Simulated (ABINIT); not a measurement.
## LiHF2 (C2/m): G0W0 in ABINIT against the plane-wave cutoff

Aim: move the plane-wave cutoff of a G0W0 run on LiHF2 (C2/m) over a wide range.

Program: ABINIT 10.8.3. Level of theory: PBEsol and many-body steps on it, plane waves. Results are calculated unless marked as measured.

**1. The structure**

Symmetry: C2/m, No. 12, monoclinic system. Conventional cell: a = 5.095 Å, b = 3.070 Å, c = 4.903 Å, α = 90.00°, β = 121.02°, γ = 90.00°. Li has 6 F at 2.00 to 2.04 Å nearest. Nearest to H lie 2 F at 1.14 Å. F has 1 H at 1.14 Å and 3 Li at 2.00 to 2.04 Å nearest. Farther neighbours and most contacts between anions are not listed.

The cell and positions are those that the Materials Project relaxed with its own functionals (PBE, PBE+U or r2SCAN), kept fixed.

**2. Empty states on the mesh, 4×4×2 mesh, 70 bands**

This step: ABINIT 10.8.3; DFT, PBEsol, plane waves, norm-conserving pseudopotentials.

The sums over transitions need many empty states on a uniform mesh; this step solves for them.

run.abi reads:

```
acell 3*1.0 Angstrom
rprim 
  2.547496000000 -1.534899000000 0.000000000000
  2.547496000000 1.534899000000 0.000000000000
  -2.526944000000 -0.000000000000 4.201520000000
ntypat 3
znucl 3 1 9
natom 4
typat 1 2 3 3
xred 
  0.000000000000 0.000000000000 0.000000000000
  0.000000000000 0.000000000000 0.500000000000
  0.209803000000 0.209803000000 0.750702000000
  0.790197000000 0.790197000000 0.249298000000
pp_dirpath "pseudos"
pseudos "Li.upf, H.upf, F.upf"
ecut 36
ngkpt 4 4 2
nshiftk 1
shiftk 0 0 0
kptopt 1
chksymbreak 0
irdden 1
istwfk *1
nband 70
prtvol 0
optdriver 6
gwr_task "HDIAGO"
paral_kgb 0
occopt 1
indata_prefix "in"
outdata_prefix "out"
tmpdata_prefix "tmp"
```

Launch:

```console
$ OMP_NUM_THREADS=1 mpirun -n 4 abinit run.abi > log
```

Numbers of over 12 decimals in the logs are rounded to 6 here.

The log of the run:

```text
.Version 10.8.3 of ABINIT. v10.8.2 released Aug 2026.

 Symmetries : space group C2/m (# 12); Bravais mC (1-face-center monocl.)
[... echo of the input left out ...]
== DATASET  1 ==================================================================
-   mpi_nproc: 4, omp_nthreads: 1 (-1 if OMP is not activated)

--- !DatasetInfo
iteration_state: {dtset: 1, }
dimensions: {natom: 4, nkpt: 14, mband: 70, nsppol: 1, nspinor: 1, nspden: 1, mpw: 2327, }
cutoff_energies: {ecut:  36.0, pawecutdg:  -1.0, }
[...]
Indirect band gap semiconductor
 Fundamental gap:     8.408 (eV)
   VBM:    -2.601 (eV) at k: [ 0.0000E+00,  0.0000E+00,  5.0000E-01]
   CBM:     5.807 (eV) at k: [ 0.0000E+00,  0.0000E+00,  0.0000E+00]
 Direct gap:         8.531 (eV) at k: [ 0.0000E+00,  0.0000E+00,  0.0000E+00]

== END DATASET(S) ==============================================================
================================================================================

 -outvars: echo values of variables after computation  --------
           etotal      0.0000000000E+00
            nband          70
             nkpt          14
          spgroup          12
 [... the other variables as echoed above ...]

 Calculation completed.
```

Elapsed: 32 s, on 4 MPI ranks of Arm Neoverse V2, shared host; peak memory 1.4 GiB.

This step gave:

- gap: 8.408 eV
- k of the valence top: 0, 0, 0.5
- k of the conduction bottom: 0, 0, 0
- least direct gap: 8.531 eV
- k points computed: 14
- lowest point of the top converged band, above the valence top: 75.8274 eV

On this mesh the gap is 8.408 eV.

The density comes from a self-consistent run that is not shown.

**3. Empty states on the mesh, 4×4×2 mesh, 26 bands**

Changes to run.abi since step 2:

```diff
@@ -16,3 +16,3 @@
 pseudos "Li.upf, H.upf, F.upf"
-ecut 36
+ecut 22
 ngkpt 4 4 2
@@ -22,10 +22,10 @@
 chksymbreak 0
+iscf -2
 irdden 1
 istwfk *1
-nband 70
+nband 26
+nbdbuf 4
+tolwfr 1e-09
+nstep 60
 prtvol 0
-optdriver 6
-gwr_task "HDIAGO"
-paral_kgb 0
-occopt 1
 indata_prefix "in"
```

The log of the run:

```text
.Version 10.8.3 of ABINIT. v10.8.2 released Aug 2026.

 Symmetries : space group C2/m (# 12); Bravais mC (1-face-center monocl.)
[... echo of the input left out ...]
== DATASET  1 ==================================================================
-   mpi_nproc: 4, omp_nthreads: 1 (-1 if OMP is not activated)

--- !DatasetInfo
iteration_state: {dtset: 1, }
dimensions: {natom: 4, nkpt: 14, mband: 26, nsppol: 1, nspinor: 1, nspden: 1, mpw: 1102, }
cutoff_energies: {ecut:  22.0, pawecutdg:  -1.0, }
[...]
-0.10009    0.21033    0.37195    0.56160    0.60250    0.60624    0.63768    0.74744
   0.83818    0.85525    0.93168    0.94977    0.95190    1.00285    1.04970    1.09962
   1.17318    1.19371
 prteigrs : prtvol=0 or 1, do not print more k-points.

== END DATASET(S) ==============================================================
================================================================================

 -outvars: echo values of variables after computation  --------
            nband          26
             nkpt          14
          spgroup          12
 [... the other variables as echoed above ...]

 Calculation completed.
```

Wall time 2.6 s (4 MPI ranks); peak memory 0.07 GiB.

Numbers from this step:

| Item | Value |
| --- | --- |
| gap | 8.244 eV |
| k of the valence top | 0, 0, 0.5 |
| k of the conduction bottom | 0, 0, 0 |
| least direct gap | 8.447 eV |
| k points computed | 14 |
| lowest point of the top converged band, above the valence top | 28.54 eV |

On this mesh the gap is 8.244 eV.

**4. Empty states on the mesh, 4×4×2 mesh, 26 bands**

Changes to run.abi since step 3:

```diff
@@ -16,3 +16,3 @@
 pseudos "Li.upf, H.upf, F.upf"
-ecut 22
+ecut 29
 ngkpt 4 4 2
```

The log of the run:

```text
.Version 10.8.3 of ABINIT. v10.8.2 released Aug 2026.

 Symmetries : space group C2/m (# 12); Bravais mC (1-face-center monocl.)
[... echo of the input left out ...]
== DATASET  1 ==================================================================
-   mpi_nproc: 4, omp_nthreads: 1 (-1 if OMP is not activated)

--- !DatasetInfo
iteration_state: {dtset: 1, }
dimensions: {natom: 4, nkpt: 14, mband: 26, nsppol: 1, nspinor: 1, nspden: 1, mpw: 1668, }
cutoff_energies: {ecut:  29.0, pawecutdg:  -1.0, }
[...]
-0.10011    0.21308    0.37302    0.55249    0.60270    0.60392    0.63705    0.74737
   0.83673    0.85276    0.92602    0.94875    0.94883    0.99815    1.04867    1.09651
   1.16621    1.19420
 prteigrs : prtvol=0 or 1, do not print more k-points.

== END DATASET(S) ==============================================================
================================================================================

 -outvars: echo values of variables after computation  --------
            nband          26
             nkpt          14
          spgroup          12
 [... the other variables as echoed above ...]

 Calculation completed.
```

Run time: 3.4 s. Hardware: 4 MPI ranks; peak memory 0.24 GiB; 13 s of CPU time.

This step gave:

```yaml
gap: 8.402 eV
k_of_the_valence_top: 0, 0, 0.5
k_of_the_conduction_bottom: 0, 0, 0
least_direct_gap: 8.522 eV
k_points_computed: 14
lowest_point_of_the_top_converged_band_above_the_valence_top: 28.53 eV
```

On this mesh the gap is 8.402 eV.

**5. Empty states on the mesh, 4×4×2 mesh, 26 bands**

Changes to run.abi since step 4:

```diff
@@ -16,3 +16,3 @@
 pseudos "Li.upf, H.upf, F.upf"
-ecut 29
+ecut 45
 ngkpt 4 4 2
```

The log of the run:

```text
.Version 10.8.3 of ABINIT. v10.8.2 released Aug 2026.

 Symmetries : space group C2/m (# 12); Bravais mC (1-face-center monocl.)
[... echo of the input left out ...]
== DATASET  1 ==================================================================
-   mpi_nproc: 4, omp_nthreads: 1 (-1 if OMP is not activated)

--- !DatasetInfo
iteration_state: {dtset: 1, }
dimensions: {natom: 4, nkpt: 14, mband: 26, nsppol: 1, nspinor: 1, nspden: 1, mpw: 3216, }
cutoff_energies: {ecut:  45.0, pawecutdg:  -1.0, }
[...]
-0.10004    0.21345    0.37288    0.55159    0.60242    0.60361    0.63674    0.74704
   0.83639    0.85246    0.92490    0.94833    0.94844    0.99694    1.04827    1.09621
   1.16529    1.19407
 prteigrs : prtvol=0 or 1, do not print more k-points.

== END DATASET(S) ==============================================================
================================================================================

 -outvars: echo values of variables after computation  --------
            nband          26
             nkpt          14
          spgroup          12
 [... the other variables as echoed above ...]

 Calculation completed.
```

It took 4.9 s on 4 MPI ranks; peak memory 0.27 GiB; 19 s of CPU time.

This step gave:

```yaml
gap: 8.408 eV
k_of_the_valence_top: 0, 0, 0.5
k_of_the_conduction_bottom: 0, 0, 0
least_direct_gap: 8.530 eV
k_points_computed: 14
lowest_point_of_the_top_converged_band_above_the_valence_top: 28.52 eV
```

On this mesh the gap is 8.408 eV.

**6. Screening, 4×4×2 mesh, 22 bands, screening to 106.1 eV**

The RPA dielectric matrix is built and inverted for each q.

This step: RPA screening on PBEsol, plane waves, norm-conserving pseudopotentials.

Changes to run.abi since step 5:

```diff
@@ -16,3 +16,3 @@
 pseudos "Li.upf, H.upf, F.upf"
-ecut 45
+ecut 22
 ngkpt 4 4 2
@@ -22,10 +22,11 @@
 chksymbreak 0
-iscf -2
-irdden 1
 istwfk *1
-nband 26
-nbdbuf 4
-tolwfr 1e-09
-nstep 60
-prtvol 0
+occopt 1
+irdwfk 1
+optdriver 3
+nband 22
+ecuteps 3.9
+inclvkb 2
+awtr 1
+symchi 1
 indata_prefix "in"
```

The log of the run:

```text
.Version 10.8.3 of ABINIT. v10.8.2 released Aug 2026.

 Symmetries : space group C2/m (# 12); Bravais mC (1-face-center monocl.)
[... echo of the input left out ...]
== DATASET  1 ==================================================================
-   mpi_nproc: 4, omp_nthreads: 1 (-1 if OMP is not activated)

--- !DatasetInfo
iteration_state: {dtset: 1, }
dimensions: {natom: 4, nkpt: 14, mband: 22, nsppol: 1, nspinor: 1, nspden: 1, mpw: 1102, }
cutoff_energies: {ecut:  22.0, pawecutdg:  -1.0, }
electrons: {nelect:   1.80000000E+01, charge:   0.00000000E+00, occopt:   1.00000000E+00, tsmear:   1.00000000E-02, }

 SCREENING: Calculation of the susceptibility and dielectric matrices

 Based on a program developped by R.W. Godby, V. Olevano, G. Onida, and L. Reining.
 Incorporated in ABINIT by V. Olevano, G.-M. Rignanese, and M. Torrent.
.Using double precision arithmetic ; gwpc =  8

[... cell and pseudopotentials left out ...]
--------------------------------------------------------------------------------

 ==== K-mesh for the wavefunctions ====
 Number of points in the irreducible wedge :    14
[... list of points left out ...]
 Together with  4 symmetry operations and time-reversal symmetry
 yields    32 points in the full Brillouin Zone.

 ==== Q-mesh for the screening function ====
 Number of points in the irreducible wedge :    14
[... list of points left out ...]
 Together with  4 symmetry operations and time-reversal symmetry
 yields    32 points in the full Brillouin Zone.

 setmesh: FFT mesh size selected  =    15x   15x   24
          total number of points  =         5400

 vcoul_init : cutoff-mode = AUXILIARY_FUNCTION
 q-points for optical limit:   1
     1)      0.000010    0.000020    0.000030

- screening: taking advantage of time-reversal symmetry
- Maximum band index for partially occupied states nbvw = 9
- Remaining bands to be divided among processors   nbcw = 13
- Number of bands treated by each node ~3

 Number of electrons calculated from density =   18.0000; Expected =   18.0000
 average of density, n =  0.081179
 r_s =    1.4327
 omega_plasma =   27.4839 [eV]

 calculating chi0 at frequencies [eV] :
  1    0.000000E+00    0.000000E+00
  2    0.000000E+00    2.748392E+01

--------------------------------------------------------------------------------
  q-point number  1        q = ( 0.000000, 0.000000, 0.000000) [r.l.u.]
--------------------------------------------------------------------------------
[... chi0 elements left out ...]
 For q-point:  0.000010 0.000020 0.000030
  dielectric constant =   2.0416
  dielectric constant without local fields =   2.1246

  Average fulfillment of the sum rule on Im[epsilon] for q-point    1 :     21.24  [%]
[... wings left out ...]
  q-point number  2        q = ( 0.250000, 0.000000, 0.000000) [r.l.u.]
--------------------------------------------------------------------------------
[... chi0 elements left out ...]
  Average fulfillment of the sum rule on Im[epsilon] for q-point    2 :     33.39  [%]

 [... 12 further q-points ...]
```

Run time: 2.8 s. Hardware: 4 MPI ranks; peak memory 0.08 GiB.

Numbers from this step:

```
ε∞ with local fields, on this mesh, along the program's q direction : 2.042
the same without local fields                                       : 2.125
plasma frequency                                                    : 27.48 eV
plane waves in the screening matrix                                 : 89
```

Local fields lower ε∞ by 4 %. On a Γ-centred mesh this coarse the value itself is usually too large, while a short band sum pulls it down.

**7. 22 Ha**

This step: G0W0 on PBEsol, plane waves, norm-conserving pseudopotentials.

Changes to run.abi since step 6:

```diff
@@ -25,8 +25,17 @@
 irdwfk 1
-optdriver 3
+optdriver 4
 nband 22
+gwcalctyp 0
+ecutsigx 22
+symsigma 1
+nkptgw 2
+kptgw 
+  0.0000000000 0.0000000000 0.5000000000
+  0.0000000000 0.0000000000 0.0000000000
+bdgw 
+  8 11
+  7 11
 ecuteps 3.9
-inclvkb 2
-awtr 1
-symchi 1
+irdscr 1
+ppmodel 1
 indata_prefix "in"
```

The log of the run:

```text
.Version 10.8.3 of ABINIT. v10.8.2 released Aug 2026.

 Symmetries : space group C2/m (# 12); Bravais mC (1-face-center monocl.)
[... echo of the input left out ...]
== DATASET  1 ==================================================================
-   mpi_nproc: 4, omp_nthreads: 1 (-1 if OMP is not activated)

--- !DatasetInfo
iteration_state: {dtset: 1, }
dimensions: {natom: 4, nkpt: 14, mband: 22, nsppol: 1, nspinor: 1, nspden: 1, mpw: 1102, }
cutoff_energies: {ecut:  22.0, pawecutdg:  -1.0, }
electrons: {nelect:   1.80000000E+01, charge:   0.00000000E+00, occopt:   1.00000000E+00, tsmear:   1.00000000E-02, }

 SIGMA: Calculation of the GW corrections

 Based on a program developped by R.W. Godby, V. Olevano, G. Onida, and L. Reining.
 Incorporated in ABINIT by V. Olevano, G.-M. Rignanese, and M. Torrent.
.Using double precision arithmetic ; gwpc =  8

[... cell and pseudopotentials left out ...]
--------------------------------------------------------------------------------

 ==== K-mesh for the wavefunctions ====
 Number of points in the irreducible wedge :    14
[... list of points left out ...]
 Together with  4 symmetry operations and time-reversal symmetry
 yields    32 points in the full Brillouin Zone.

 ==== Q-mesh for screening function ====
 Number of points in the irreducible wedge :    14
[... list of points left out ...]
 Together with  4 symmetry operations and time-reversal symmetry
 yields    32 points in the full Brillouin Zone.

 vcoul_init : cutoff-mode = AUXILIARY_FUNCTION
 q-points for optical limit:   1
     1)      0.000010    0.000020    0.000030
 setmesh: FFT mesh size selected  =    24x   24x   36
          total number of points  =        20736

 Number of electrons calculated from density =   18.0000; Expected =   18.0000
 average of density, n =  0.081179
 r_s =    1.4327
 omega_plasma =   27.4839 [eV]

 === KS Band Gaps ===
  >>>> For spin  1
   Minimum direct gap =   8.4470 [eV], located at k-point      :   0.0000  0.0000  0.0000
   Fundamental gap    =   8.2435 [eV], Top of valence bands at :   0.0000  0.0000  0.5000
                                       Bottom of conduction at :   0.0000  0.0000  0.0000
 SIGMA fundamental parameters:
 PLASMON POLE MODEL  1
 number of plane-waves for SigmaX                 1089
 number of plane-waves for SigmaC and W             89
 number of plane-waves for wavefunctions          1089
 number of bands                                    22
 number of independent spin polarizations            1
 number of spinorial components                      1
 number of k-points in IBZ                          14
 number of q-points in IBZ                          14
 number of symmetry operations                       4
 number of k-points in BZ                           32
 number of q-points in BZ                           32
 number of frequencies for dSigma/dE                 9
 frequency step for dSigma/dE [eV]                0.25
 number of omega for Sigma on real axis              0
 max omega for Sigma on real axis  [eV]           0.00
 zcut for avoiding poles [eV]                     0.10

 EPSILON^-1 parameters (SCR file):
 dimension of the eps^-1 matrix on file             89
 dimension of the eps^-1 matrix used                89
 number of plane-waves for wavefunctions          1089
 number of bands                                    22
 number of q-points in IBZ                          14
 number of frequencies                               2
 number of real frequencies                          1
 number of imag frequencies                          1

 matrix elements of self-energy operator (all in [eV])

 Perturbative Calculation

--- !SelfEnergy_ee
iteration_state: {dtset: 1, }
kpoint     : [   0.000,    0.000,    0.500, ]
spin       : 1
KS_gap     :    9.506
QP_gap     :   14.161
Delta_QP_KS:    4.655
data: !SigmaeeData |
     Band     E0 <VxcDFT>   SigX SigC(E0)      Z dSigC/dE  Sig(E)    E-E0       E
        8  -2.650 -22.250 -30.015   4.856   0.833  -0.200 -24.673  -2.423  -5.073
        9  -2.520 -22.499 -30.259   4.884   0.833  -0.201 -24.894  -2.394  -4.915
       10   6.985 -10.342  -5.592  -2.235   0.899  -0.112  -8.081   2.261   9.246
       11   9.670 -11.826  -6.528  -2.376   0.893  -0.120  -9.218   2.608  12.278

--- !SelfEnergy_ee
iteration_state: {dtset: 1, }
kpoint     : [   0.000,    0.000,    0.000, ]
spin       : 1
KS_gap     :    8.447
QP_gap     :   12.793
Delta_QP_KS:    4.346
data: !SigmaeeData |
     Band     E0 <VxcDFT>   SigX SigC(E0)      Z dSigC/dE  Sig(E)    E-E0       E
        7  -2.820 -22.336 -30.136   4.811   0.833  -0.201 -24.824  -2.488  -5.308
        8  -2.819 -22.701 -30.136   4.811   0.833  -0.201 -24.885  -2.184  -5.003
        9  -2.724 -22.947 -30.234   4.653   0.834  -0.198 -25.145  -2.198  -4.922
       10   5.723 -10.689  -6.023  -2.280   0.900  -0.111  -8.541   2.148   7.871
       11  10.121  -8.554  -3.413  -2.459   0.905  -0.105  -6.127   2.427  12.549

== END DATASET(S) ==============================================================
================================================================================

 -outvars: echo values of variables after computation  --------
           etotal      0.0000000000E+00
            nband          22
             nkpt          14
          spgroup          12
 [... the other variables as echoed above ...]

 Calculation completed.
```

Wall time 2 s (4 MPI ranks); peak memory 0.09 GiB.

This step gave:

```yaml
g0w0_gap_on_the_points_computed: 12.79 eV
starting_gap_on_the_mesh: 8.244 eV
k_of_the_valence_top: 0, 0, 0.5
k_of_the_conduction_bottom: 0, 0, 0
z_at_the_valence_top: 0.833
z_at_the_conduction_bottom: 0.9
least_direct_g0w0_gap_on_the_computed_points: 12.79 eV
```

[end of part 1 of 2]

[Paths, hosts, dates, memory and timing lines, banners, echoed tables and standing remarks are left out of the program output.]

[Logs are printed without paths, hosts, clocks, repeated set-up lines and the standing remarks that a program may print on its own settings, such as how far it seeks lower states.]

[Runs of the session that timed out or met a known fault of the program may be left out.]

[Hosts, paths, dates, database ids (printed as entryN), source tags and the programs' standing remarks are cut or masked in the printed files.]

[G0W0 gaps are taken among the corrected bands and points alone; a level outside them can change the order at an edge.]

[Where the unnamed code stands beside ABINIT at settings called matched, ABINIT's density can come from a denser mesh and the files from another edition; pairs whose starting gaps differed by over 0.03 eV were left out, so agreement reads better than it is.]
